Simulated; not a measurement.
# Charge state +4 of Sb_Li (site 2) in Li5SbO5 (C2/m)

Aim: the structure, spin and electronic states of Sb_Li (site 2) in Li5SbO5 (C2/m) with charge +4. The model is a cell of 88 host atoms with 1 Li taken out and 1 Sb put in.

Calculated with an electronic-structure code; plane-wave PAW DFT, PBEsol; relaxation and single points of a defect supercell at fixed charge in a uniform background.

**1. Set-up**

The cell holds 88 atoms: 39 Li, 9 Sb and 40 O. Cell: a = 10.478 Å, b = 10.478 Å, c = 11.601 Å, α = 107.4°, β = 107.4°, γ = 45.2°. It derives from Li5SbO5 (space group C2/m). Nearest the centre at fractional (0.500, 0.500, 0.750): Sb79 at 0.00 Å, O84 at 1.95 Å, O22 at 1.95 Å, O20 at 2.12 Å, O87 at 2.12 Å, Li78 at 2.64 Å, Li16 at 2.64 Å, Sb72 at 2.90 Å. The cell carries charge +4.

Screening for the image-charge correction: ε∞ = (3.28, 3.42, 3.24), ε0 = principal values (10.17, 11.71, 14.19), from a response run on this crystal (DFPT, PBEsol) at that run's own cell.

The cell's shortest repeat is 8.1 Å.

Spin is on, and the cell's moment is fixed at 2 μB.

**2. Geometry, PBEsol**

Random displacements of about 0.05 Å break the site symmetry at the start, so that the relaxation can reach a distorted minimum if there is one. Forces are taken at one point at (¼, ¼, ¼). The cell holds 4 electrons fewer than the neutral one, with a uniform background that keeps it neutral on the whole. The moment is locked at 2 μB to get this spin state; other moments, where tried, are runs of their own.

File qp4_M2.relax/input.yaml:

```yaml
crystal:
  lattice:
    - [9.67252098, -4.02857631, -0.00426999]
    - [9.67252098, 4.02857631, -0.00426999]
    - [-3.76185093, 0.0, 10.97365032]
  atoms:
    - { symbol: Li, position: [0.14416166, 0.14416166, 0.32854629] }
    - { symbol: Li, position: [0.0, 0.0, 0.25] }
    - { symbol: Li, position: [0.34427385, 0.34427385, 0.43001391] }
    - { symbol: Li, position: [0.15572615, 0.15572615, 0.06998609] }
    - { symbol: Li, position: [0.35583834, 0.35583834, 0.17145371] }
    - { symbol: Sb, position: [0.0, 0.0, 0.0] }
    - { symbol: O, position: [0.07251339, 0.07251339, 0.41288109] }
    - { symbol: O, position: [0.25, 0.25, 0.0] }
    - { symbol: O, position: [0.42104472, 0.42104472, 0.34073076] }
    - { symbol: O, position: [0.07895528, 0.07895528, 0.15926924] }
    - { symbol: O, position: [0.42748661, 0.42748661, 0.08711891] }
    - { symbol: Li, position: [0.14416166, 0.14416166, 0.82854629] }
    - { symbol: Li, position: [0.0, 0.0, 0.75] }
    - { symbol: Li, position: [0.34427385, 0.34427385, 0.93001391] }
    - { symbol: Li, position: [0.15572615, 0.15572615, 0.56998609] }
    - { symbol: Li, position: [0.35583834, 0.35583834, 0.67145371] }
    - { symbol: Sb, position: [0.0, 0.0, 0.5] }
    - { symbol: O, position: [0.07251339, 0.07251339, 0.91288109] }
    - { symbol: O, position: [0.25, 0.25, 0.5] }
    - { symbol: O, position: [0.42104472, 0.42104472, 0.84073076] }
    - { symbol: O, position: [0.07895528, 0.07895528, 0.65926924] }
    - { symbol: O, position: [0.42748661, 0.42748661, 0.58711891] }
    - { symbol: Li, position: [0.14416166, 0.64416166, 0.32854629] }
    - { symbol: Li, position: [0.0, 0.5, 0.25] }
    - { symbol: Li, position: [0.34427385, 0.84427385, 0.43001391] }
    - { symbol: Li, position: [0.15572615, 0.65572615, 0.06998609] }
    - { symbol: Li, position: [0.35583834, 0.85583834, 0.17145371] }
    - { symbol: Sb, position: [0.0, 0.5, 0.0] }
    - { symbol: O, position: [0.07251339, 0.57251339, 0.41288109] }
    - { symbol: O, position: [0.25, 0.75, 0.0] }
    - { symbol: O, position: [0.42104472, 0.92104472, 0.34073076] }
    - { symbol: O, position: [0.07895528, 0.57895528, 0.15926924] }
    - { symbol: O, position: [0.42748661, 0.92748661, 0.08711891] }
    - { symbol: Li, position: [0.14416166, 0.64416166, 0.82854629] }
    - { symbol: Li, position: [0.0, 0.5, 0.75] }
    - { symbol: Li, position: [0.34427385, 0.84427385, 0.93001391] }
    - { symbol: Li, position: [0.15572615, 0.65572615, 0.56998609] }
    - { symbol: Li, position: [0.35583834, 0.85583834, 0.67145371] }
    - { symbol: Sb, position: [0.0, 0.5, 0.5] }
    - { symbol: O, position: [0.07251339, 0.57251339, 0.91288109] }
    - { symbol: O, position: [0.25, 0.75, 0.5] }
    - { symbol: O, position: [0.42104472, 0.92104472, 0.84073076] }
    - { symbol: O, position: [0.07895528, 0.57895528, 0.65926924] }
    - { symbol: O, position: [0.42748661, 0.92748661, 0.58711891] }
    - { symbol: Li, position: [0.64416166, 0.14416166, 0.32854629] }
    - { symbol: Li, position: [0.5, 0.0, 0.25] }
    - { symbol: Li, position: [0.84427385, 0.34427385, 0.43001391] }
    - { symbol: Li, position: [0.65572615, 0.15572615, 0.06998609] }
    - { symbol: Li, position: [0.85583834, 0.35583834, 0.17145371] }
    - { symbol: Sb, position: [0.5, 0.0, 0.0] }
    - { symbol: O, position: [0.57251339, 0.07251339, 0.41288109] }
    - { symbol: O, position: [0.75, 0.25, 0.0] }
    - { symbol: O, position: [0.92104472, 0.42104472, 0.34073076] }
    - { symbol: O, position: [0.57895528, 0.07895528, 0.15926924] }
    - { symbol: O, position: [0.92748661, 0.42748661, 0.08711891] }
    - { symbol: Li, position: [0.64416166, 0.14416166, 0.82854629] }
    - { symbol: Li, position: [0.5, 0.0, 0.75] }
    - { symbol: Li, position: [0.84427385, 0.34427385, 0.93001391] }
    - { symbol: Li, position: [0.65572615, 0.15572615, 0.56998609] }
    - { symbol: Li, position: [0.85583834, 0.35583834, 0.67145371] }
    - { symbol: Sb, position: [0.5, 0.0, 0.5] }
    - { symbol: O, position: [0.57251339, 0.07251339, 0.91288109] }
    - { symbol: O, position: [0.75, 0.25, 0.5] }
    - { symbol: O, position: [0.92104472, 0.42104472, 0.84073076] }
    - { symbol: O, position: [0.57895528, 0.07895528, 0.65926924] }
    - { symbol: O, position: [0.92748661, 0.42748661, 0.58711891] }
    - { symbol: Li, position: [0.64416166, 0.64416166, 0.32854629] }
    - { symbol: Li, position: [0.5, 0.5, 0.25] }
    - { symbol: Li, position: [0.84427385, 0.84427385, 0.43001391] }
    - { symbol: Li, position: [0.65572615, 0.65572615, 0.06998609] }
    - { symbol: Li, position: [0.85583834, 0.85583834, 0.17145371] }
    - { symbol: Sb, position: [0.5, 0.5, 0.0] }
    - { symbol: O, position: [0.57251339, 0.57251339, 0.41288109] }
    - { symbol: O, position: [0.75, 0.75, 0.0] }
    - { symbol: O, position: [0.92104472, 0.92104472, 0.34073076] }
    - { symbol: O, position: [0.57895528, 0.57895528, 0.15926924] }
    - { symbol: O, position: [0.92748661, 0.92748661, 0.08711891] }
    - { symbol: Li, position: [0.64416166, 0.64416166, 0.82854629] }
    - { symbol: Sb, position: [0.5, 0.5, 0.75] }
    - { symbol: Li, position: [0.84427385, 0.84427385, 0.93001391] }
    - { symbol: Li, position: [0.65572615, 0.65572615, 0.56998609] }
    - { symbol: Li, position: [0.85583834, 0.85583834, 0.67145371] }
    - { symbol: Sb, position: [0.5, 0.5, 0.5] }
    - { symbol: O, position: [0.57251339, 0.57251339, 0.91288109] }
    - { symbol: O, position: [0.75, 0.75, 0.5] }
    - { symbol: O, position: [0.92104472, 0.92104472, 0.84073076] }
    - { symbol: O, position: [0.57895528, 0.57895528, 0.65926924] }
    - { symbol: O, position: [0.92748661, 0.92748661, 0.58711891] }
  host:
    repeats: [2, 2, 2]
    atoms:
      - { symbol: Li, position: [0.28832333, 0.28832333, 0.65709259] }
      - { symbol: Li, position: [0.0, 0.0, 0.5] }
      # ... 9 more atoms of the perfect host
total_charge: 4
basis:
  ecutwfc: 420
  xc_grid: 2
hamiltonian:
  xc: pbesol
kpoints:
  mp_grid: { grid: [1, 1, 1], shift: [0.25, 0.25, 0.25] }
magnetization:
  spin_polarized: true
  initial_magnetization: 2
  spin_locking: { lock_magnetization: hard }
scf:
  occupations: { method: fixed }
  max_iter: 60
output:
  forces: true
  charged_corrections:
    epsilon: [3.28, 3.42, 3.24]
    static_epsilon: [[14.06, 0.0, 0.71], [0.0, 11.71, 0.0], [0.71, 0.0, 10.3]]
    defect_position: [0.5, 0.5, 0.75]
relax:
  f_tol: 0.02
  max_steps: 80
  random_displacement: { amplitude: 0.05, seed: 7774 }
checkpoint:
  write: "../qp4_M2.relax.run"
  compress: false
  write_wavefunctions: true
  write_every: 100000
```

Started as:

```sh
$ dft run input.yaml --threads 4 --pin off --max-ram 7536MiB --backend cpu --events-out ev --progress --plain --runs-dir out
```

Numbers of over 12 decimals in the logs are rounded to 6 here.

Log:

```text
[... repeated set-up lines and file paths are left out, and long positions are rounded to six places ...]
Engine: dft, aarch64-unknown-linux-gnu
Pseudopotentials: kind: paw
Pseudopotential: Li, paw, valence charge 3, recommended cutoff 420 eV (normal), Li.paw
Pseudopotential: Sb, paw, valence charge 15, recommended cutoff 420 eV (normal), Sb.paw
Pseudopotential: O, paw, valence charge 6, recommended cutoff 420 eV (normal), O.paw
Functional definition: PBEsol
  exchange = pbesol_x
  correlation = pbesol_c
Crystal: 88 atoms, lattice volume = 855.080 Å³
Basis set: ecut = 420 eV, 16739 PW (Γ), exchange–correlation on 144×144×160 points (8 copies of the dense FFT grid, shifted against one another)
Bands: 333, of which v1, the nominal top of the filled ones, is band 244 counted from 1 (243 counted from 0)
Symmetry: 1 space group operations
k-points: 1
Non-local potential: Li, projectors of the file, l = 0: 3, l = 1: 2, l = 2: 1
Non-local potential: Sb, projectors of the file, l = 0: 2, l = 1: 2, l = 2: 2, l = 3: 2
Non-local potential: O, projectors of the file, l = 0: 2, l = 1: 2, l = 2: 1
PAW form: soft (Blöchl's): semilocal exchange-correlation on the pseudo side does not see the compensation charge
PAW frozen core: Sb, regenerated for the run's functional, and the local potential with it (the file was generated under x = pbe(κ = 0.804, μ = 0.219515), c = pbe(β = 0.066725))
PAW frozen core: O, regenerated for the run's functional, and the local potential with it (the file was generated under x = pbe(κ = 0.804, μ = 0.219515), c = pbe(β = 0.066725))
PAW one-centre angular grid: Li, 110 points (default); XC on 64 Gauss nodes
PAW one-centre angular grid: Sb, 590 points (default); XC on 64 Gauss nodes
PAW one-centre angular grid: O, 110 points (default); XC on 64 Gauss nodes
Initial density: superposition of atomic densities (chi_scale 0.1, normalization cell, long waves kept (reshape's long-wave potential 0.18 eV rms))
Starting moments: Σ|m| = 2 μB on 88 of 88 sites
Initial wavefunctions: pseudopotential atomic-orbital guess
Functional: x = pbesol(κ = 0.804, μ = 0.123457), c = pbesol(β = 0.046)
SCF iter   1: F=—  HF=-88129.523357 eV  |F-HF|=—  |Δ(HF+E_count)|=         —  Δρ=4.76e-2 (↑4.36e-2 ↓4.76e-2)  dr2=7.25e1  dr2_m=5.08e-1  M=2.000 μB ∫|m|=2.066 μB  β_m=0.30  ethr=3.10e-3  ⟨swp⟩=4.0  Hψ=2114  notcnv=0  defer=172
preconditioner: auto → Resta (q_TF=auto, 2.485 Å⁻¹)  ε∞=3.1  [insulator: Δε(μ)=0.070 eV  Ē_g=15.619 eV  n_scr=214 (ndim 8)  ℏωp=22.7 eV  f_vac=0.000  ε∞_Penn≈3.1]
spin=Collinear: Resta preconditioning applied to the charge; magnetization (m = ρ↑ − ρ↓) channel mixes plain (no charge-response kernel on spin).
SCF iter   2: F=—  HF=-88115.531025 eV  |F-HF|=—  |Δ(HF+E_count)|=    1.40e1  Δρ=3.18e-2 (↑2.76e-2 ↓3.18e-2)  dr2=2.85e1  dr2_m=3.76e-1  M=2.000 μB ∫|m|=2.114 μB  β_m=0.46  ethr=3.10e-3  ⟨swp⟩=2.0  Hψ=871  notcnv=0  defer=171
SCF iter   3: F=—  HF=-88112.120535 eV  |F-HF|=—  |Δ(HF+E_count)|=    3.41e0  Δρ=3.31e-2 (↑2.33e-2 ↓3.31e-2)  dr2=4.55e1  dr2_m=5.11e-1  M=2.000 μB ∫|m|=2.193 μB  β_m=0.39  ethr=3.10e-3  ⟨swp⟩=2.5  Hψ=1101  notcnv=0  defer=171
SCF iter   4: F=—  HF=-88108.521496 eV  |F-HF|=—  |Δ(HF+E_count)|=    3.60e0  Δρ=1.73e-2 (↑9.53e-3 ↓1.73e-2)  dr2=7.39e0  dr2_m=3.08e-1  M=2.000 μB ∫|m|=2.203 μB  β_m=0.40  ethr=3.10e-3  ⟨swp⟩=2.0  Hψ=1002  notcnv=0  defer=171
SCF iter   5: F=—  HF=-88107.530857 eV  |F-HF|=—  |Δ(HF+E_count)|=   9.91e-1  Δρ=9.65e-3 (↑5.72e-3 ↓9.65e-3)  dr2=2.87e0  dr2_m=7.72e-2  M=2.000 μB ∫|m|=2.164 μB  β_m=0.37  ethr=1.51e-3  ⟨swp⟩=2.0  Hψ=692  notcnv=0  defer=174
SCF iter   6: F=—  HF=-88107.465629 eV  |F-HF|=—  |Δ(HF+E_count)|=   6.52e-2  Δρ=9.45e-3 (↑3.10e-3 ↓9.45e-3)  dr2=1.40e0  dr2_m=1.70e-1  M=2.000 μB ∫|m|=2.205 μB  β_m=0.42  ethr=5.87e-4  ⟨swp⟩=2.0  Hψ=600  notcnv=0  defer=174
SCF iter   7: F=—  HF=-88107.426048 eV  |F-HF|=—  |Δ(HF+E_count)|=   3.96e-2  Δρ=1.09e-2 (↑2.33e-3 ↓1.09e-2)  dr2=1.54e0  dr2_m=2.67e-1  M=2.000 μB ∫|m|=2.245 μB  β_m=0.51  ethr=2.88e-4  ⟨swp⟩=2.0  Hψ=643  notcnv=0  defer=174
SCF iter   8: F=—  HF=-88107.493879 eV  |F-HF|=—  |Δ(HF+E_count)|=   6.78e-2  Δρ=8.86e-3 (↑2.54e-3 ↓8.86e-3)  dr2=1.61e0  dr2_m=1.24e-1  M=2.000 μB ∫|m|=2.225 μB  β_m=0.42  ethr=2.88e-4  ⟨swp⟩=2.0  Hψ=741  notcnv=0  defer=174
SCF iter   9: F=—  HF=-88107.448975 eV  |F-HF|=—  |Δ(HF+E_count)|=   4.49e-2  Δρ=6.25e-3 (↑1.54e-3 ↓6.25e-3)  dr2=6.94e-1  dr2_m=5.79e-2  M=2.000 μB ∫|m|=2.214 μB  β_m=0.34  ethr=2.88e-4  ⟨swp⟩=2.0  Hψ=513  notcnv=0  defer=174
SCF iter  10: F=—  HF=-88107.420518 eV  |F-HF|=—  |Δ(HF+E_count)|=   2.85e-2  Δρ=4.33e-3 (↑8.42e-4 ↓4.33e-3)  dr2=3.15e-1  dr2_m=2.91e-2  M=2.000 μB ∫|m|=2.211 μB  β_m=0.39  ethr=1.42e-4  ⟨swp⟩=1.5  Hψ=594  notcnv=0  defer=172
SCF iter  11: F=—  HF=-88107.431780 eV  |F-HF|=—  |Δ(HF+E_count)|=   1.13e-2  Δρ=5.02e-3 (↑7.24e-4 ↓5.02e-3)  dr2=3.33e-1  dr2_m=5.51e-2  M=2.000 μB ∫|m|=2.215 μB  β_m=0.33  ethr=6.45e-5  ⟨swp⟩=2.0  Hψ=517  notcnv=0  defer=174
SCF iter  12: F=—  HF=-88107.428596 eV  |F-HF|=—  |Δ(HF+E_count)|=   3.18e-3  Δρ=4.38e-3 (↑4.78e-4 ↓4.38e-3)  dr2=2.54e-1  dr2_m=4.13e-2  M=2.000 μB ∫|m|=2.212 μB  β_m=0.66  ethr=6.45e-5  ⟨swp⟩=1.0  Hψ=502  notcnv=0  defer=164
[...]
relax step   7: F+E_penalty+E_count = -88112.54260130 eV  Δ(F+E_penalty+E_count) = -6.432e-3 eV  max|allowed force component| = 1.049e-1 eV/Å  Δτ_max = 0.1084 Å  (15 SCF iters, dr2 threshold 5.15e-6 eV, accepted)
relax step   8: F+E_penalty+E_count = -88112.55296141 eV  Δ(F+E_penalty+E_count) = -1.036e-2 eV  max|allowed force component| = 5.145e-2 eV/Å  Δτ_max = 0.0400 Å  (14 SCF iters, dr2 threshold 1.55e-6 eV, accepted)
relax step   9: F+E_penalty+E_count = -88112.55595374 eV  Δ(F+E_penalty+E_count) = -2.992e-3 eV  max|allowed force component| = 2.364e-2 eV/Å  Δτ_max = 0.0295 Å  (12 SCF iters, dr2 threshold 6.36e-7 eV, accepted)
relax step  10: F+E_penalty+E_count = -88112.55654704 eV  Δ(F+E_penalty+E_count) = -5.933e-4 eV  max|allowed force component| = 2.463e-2 eV/Å  Δτ_max = 0.0133 Å  (13 SCF iters, accepted)
[...]
relax step  11: F+E_penalty+E_count = -88112.55678684 eV  Δ(F+E_penalty+E_count) = -2.398e-4 eV  max|allowed force component| = 1.974e-2 eV/Å  Δτ_max = 0.0082 Å  (12 SCF iters, accepted)
NSCF: frozen V_eff on 1 k-points
the band table was solved once a step of the walk had ended and its energy, with any forces and stress, was formed, with the checks that follow a solve (3094 applications of the Hamiltonian). They found nothing against the state; [...]
SCF converged after 12 iterations
Stability checked in part: among states of this total moment the steps that led to this state did not find it unstable. No probe was made; neither looks for a lower state of another moment (fixed_total_moment; see scf.lower_state_search)
Magnetization: 2.0000 μB (245.0000 up, 243.0000 down)
Absolute magnetization: 2.2016 μB (∫|ρ↑−ρ↓|, with the PAW one-centre terms)
Spin contamination: 0.0016 ħ² per cell (⟨S²⟩ above its minimum at these occupations)
Per-site moments (μB) at R_I (Å): [(-0.000174442, 0.805152), (6.800933639559301e-5, 0.808329), (-6.612159177706665e-5, 0.825977), [... 85 left out ...]
Free energy (F): -88112.556787 eV
Harris-Foulkes:  -88112.556787 eV  (|F-HF|=1.21e-9)
Internal energy: -88112.556787 eV  (E = F + TS)
E sigma→0 (E₀):  -88112.556787 eV
Fermi energy:    5.259537 (↑ 5.200445, ↓ 5.259537) eV
--- Per-component energies (eV) ---
  E_band       = -5104.467392
  E_kinetic    = 9764.561740
  E_local      = -37250.040262  (includes V_loc(G=0)·N_el)
  E_nonlocal   = 3996.094454
  E_hartree    = 15003.102750
  E_xc         = -4570.741605
  E_vxc        = -5157.325531  (∫ρ·V_xc dr)
  E_paw        = -47434.730892  (= ΣΔE_a)
  E_vpaw       = -6464.062278  (= ΣTr[D̂ρ^β])
  E_aug_tail   = 0.097985  (compensation charges beyond the density's cutoff)
  E_ewald      = -27625.299186
  E_core_change = 4.398229  (= ΣΔE_core)
  E_smearing   = -0.000000  (= −TS)
  E_closure    = 0.000000  (closes the sum)
  E_deformation_potential = 67.246691  (in the stress; not in F)
  Σ components = -88112.556787   (vs F -88112.556787, Δ=0.00e0)
--- Forces (eV/Å), atoms counted from 1 ---
  atom   1  Li     0.00008535     0.00224659     0.00047153
  atom   2  Li    -0.00006731    -0.00161683    -0.00034952
  [... 13 atoms left out ...]
  atom  16  Li     0.00227985     0.00206663     0.00336437
  [... 3 atoms left out ...]
  atom  20  O     -0.00625463    -0.00055517    -0.00376907
  [... 1 atom left out ...]
  atom  22  O     -0.00405617    -0.00438042    -0.01413433
  [... 35 atoms left out ...]
  atom  58  Li    -0.00117171     0.00271858    -0.00068210
  [... 13 atoms left out ...]
  atom  72  Sb     0.01169985     0.00321951    -0.01973819
  [... 5 atoms left out ...]
  atom  78  Li     0.00001843     0.00114275    -0.00043900
  atom  79  Sb     0.00060621     0.00420506     0.00316417
  [... 3 atoms left out ...]
  atom  83  Sb    -0.01895395     0.00073040     0.01835057
  atom  84  O      0.00720972    -0.00425280     0.00649236
  [... 2 atoms left out ...]
  atom  87  O      0.00475553     0.00308067     0.00386135
  [... 1 atom left out ...]
  max |Σ_I F_I| component: 1.80e-5 eV/Å
--- Charged-cell corrections in eV (Makov–Payne, q = +4.000 e, ε = [[14.060, 0.000, 0.710], [0.000, 11.710, 0.000], [0.710, 0.000, 10.300]]) ---
  F (periodic)     = -88112.556787  (uncorrected; the corrections below are reported, never added to it)
  E_corr1          = +2.786004  (monopole, q²α_M/2ε̄L, of the cell on which ε is isotropic)
  F Makov-Payne    = -88109.770783  (F + E_corr1; no measured alignment; for a localised charge, not one spread in a band: unchecked)
  no potential alignment in this run, which stands beside a crystal: run the host's input off dft write-host-input, and read the two finished runs by dft place-levels (neither reads a slab, a wire or a sheet, whose cell leaves a vacuum)
--- Band table (eV) ---
  k-point 0 ↑: bands = ["-37.1486", "-36.8586", "-36.8581", "-36.8464", [... 325 left out ...] "17.4383", "17.4914", "17.5477", "17.6749"]
  k-point 0 ↓: bands = ["-37.1484", "-36.8590", "-36.8585", "-36.8468", [... 325 left out ...] "17.4557", "17.5070", "17.5768", "17.6900"]
--- Relaxed structure (11 steps of the walk, 11 accepted, 0 SCFs on fresh bases) ---
  F+E_penalty+E_count = -88112.55678684 eV   max|allowed force component| = 1.974e-2 eV/Å
  atoms:
    - { symbol: Li, position: [0.145211, 0.142560, 0.327115] }
    - { symbol: Li, position: [0.006334, -0.006038, 0.250029] }
    [... 13 atoms left out ...]
    - { symbol: Li, position: [0.348090, 0.338422, 0.663712] }
    [... 3 atoms left out ...]
    - { symbol: O, position: [0.431583, 0.423377, 0.832151] }
    [... 1 atom left out ...]
    - { symbol: O, position: [0.440140, 0.417655, 0.593515] }
    [... 35 atoms left out ...]
    - { symbol: Li, position: [0.852145, 0.336252, 0.925503] }
    [... 13 atoms left out ...]
    - { symbol: Sb, position: [0.504010, 0.497863, 0.009625] }
    [... 5 atoms left out ...]
    - { symbol: Li, position: [0.661802, 0.652189, 0.836285] }
    - { symbol: Sb, position: [0.418248, 0.582057, 0.750020] }
    [... 3 atoms left out ...]
    - { symbol: Sb, position: [0.502473, 0.496330, 0.490453] }
    - { symbol: O, position: [0.582639, 0.560185, 0.906605] }
    [... 2 atoms left out ...]
    - { symbol: O, position: [0.577141, 0.568505, 0.667913] }
    [... 1 atom left out ...]
```

Wall time 16 min (4 threads of Arm Neoverse N1, shared host); peak memory 3.3 GiB.

Relaxation path:

| step | energy less that of the first step (eV) | largest force component (eV/Å) |
| --- | --- | --- |
| 1 | 0.0000 | 6.8909 |
| 2 | -3.1592 | 1.3332 |
| 3 | -4.1911 | 1.3583 |
| 4 | -4.7089 | 1.1474 |
| 5 | -5.0264 | 0.5092 |
| 6 | -5.1091 | 0.1912 |
| 7 | -5.1155 | 0.1050 |
| 8 | -5.1259 | 0.0514 |
| 9 | -5.1289 | 0.0236 |
| 10 | -5.1295 | 0.0246 |
| 11 | -5.1297 | 0.0197 |

The atoms that moved most (Å, from the sites as typed, ahead of the random displacement, the mean shift of all atoms taken out):

```
atom      dx      dy      dz  length
Sb79   0.000   0.659   0.000   0.659
Li16  -0.217  -0.040  -0.085   0.237
Li78   0.216  -0.040   0.085   0.236
 O41  -0.090  -0.058   0.188   0.216
 O30   0.090  -0.058  -0.187   0.215
 O87  -0.154  -0.036   0.095   0.184
 O20   0.154  -0.034  -0.094   0.184
Li37  -0.039   0.144  -0.085   0.171
```

The largest force component ends at 0.0197 eV/Å, within the tolerance of 0.02 eV/Å. The energy fell by 5.13 eV, counted from the randomly displaced start.

Neighbours of Sb79 at the end:

```csv
atom,distance (Å)
O22,2.033
O84,2.034
O20,2.058
O87,2.058
Li37,2.809
Li36,2.809
Li38,2.949
Li34,2.949
Li78,2.954
Li16,2.955
O41,2.989
O30,2.990
```

[end of part 1 of 2]

[Logs are printed without paths, hosts, clocks, repeated set-up lines and the standing remarks that a program may print on its own settings, such as how far it seeks lower states.]

[Hosts, paths, dates, database ids (printed as entryN), source tags and the programs' standing remarks are cut or masked in the printed files.]

[A defect's name tells the site on which it was built; relaxed atoms can leave that site.]

[For some hosts the program warned that the k-mesh of the response run may be too coarse for force constants and the static dielectric constant; such warnings are not shown here.]
